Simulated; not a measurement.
System: As2S3 (layers cut from the bulk crystal).

The cell holds 10 atoms: 6 S and 4 As. Cell: a = 5.867 Å, b = 8.612 Å, c = 28.300 Å, α = 90.0°, β = 90.0°, γ = 90.0°. It derives from As2S3. Vacuum lies along c.

```xyz
10
Lattice="5.8671 -0.0055 0.0000 0.0132 8.6120 0.0000 0.0000 0.0000 28.3000" Properties=species:S:1:pos:R:3
S     1.8053    6.6395   12.8719
S     0.3665    2.3296   12.8828
As    5.6311    7.5474   13.3584
As    2.4104    3.2403   13.3649
S     4.7355    5.5719   14.1151
S     3.2994    1.2678   14.1375
As    2.7414    6.3042   14.9307
As    5.3016    1.9894   14.9437
S     0.1030    8.4694   15.4281
S     2.0724    4.1735   15.4265
```

The structure was relaxed with PBE-D3(BJ). At the settings of the band run the largest force is still 0.06 eV/Å. The runs that relaxed it are not among those shown.

Gaps computed with an electronic-structure code without a self-energy: PBE 2.18 eV and PBE0 3.89 eV.

Q: Estimate the G0W0@PBE gap with 2×2×1 mesh, 980 empty bands, screening to 45 eV, PAW set soft_1 files.

About 3.80 eV: on its mesh the run moves the gap from 2.21 eV by +1.62 eV, and the mesh misses the edges by 0.04 eV. Among the scalar-relativistic levels given, PBE0 is nearest (+0.09 eV). Bands and cutoff are finite, so the gap is not at the basis limit. The miss can reach some tenths of an eV and take either sign; the mesh is an error of its own. Mesh or cutoff lie under what a gap needs, so these runs test behaviour and cost; their gaps are not to be quoted. The mesh in the plane is coarse for a sheet; gap and any exciton binding can still move on denser ones. The many-body steps are scalar-relativistic: spin-orbit coupling is not in them.

Run times and hardware (As2S3, 10 atoms, cutoff 420 eV), all on 4 threads of Arm Neoverse V1, shared host:

| run | level | k-mesh | empty bands | screening cutoff | frequencies | wall time |
| --- | --- | --- | --- | --- | --- | --- |
| SCF and bands | PBE | 4×2×1 | – | – | – | 70 s |
| G0W0 | PBE | 2×2×1 | 980 | 45 eV | contour deformation | 14 min |
| SCF and bands | PBE0 | 2×2×1 | – | – | – | 4.9 min |

[Paths, hosts, dates, memory and timing lines, banners, echoed tables and standing remarks are left out of the program output.]

[Logs are printed without paths, hosts, clocks, repeated set-up lines and the standing remarks that a program may print on its own settings, such as how far it seeks lower states.]

[Runs of the session that timed out or met a known fault of the program may be left out.]

[Cells called generated may have been cut or substituted from an entry of the Crystallography Open Database or the Materials Project.]

[Hosts, paths, dates, database ids (printed as entryN), source tags and the programs' standing remarks are cut or masked in the printed files.]
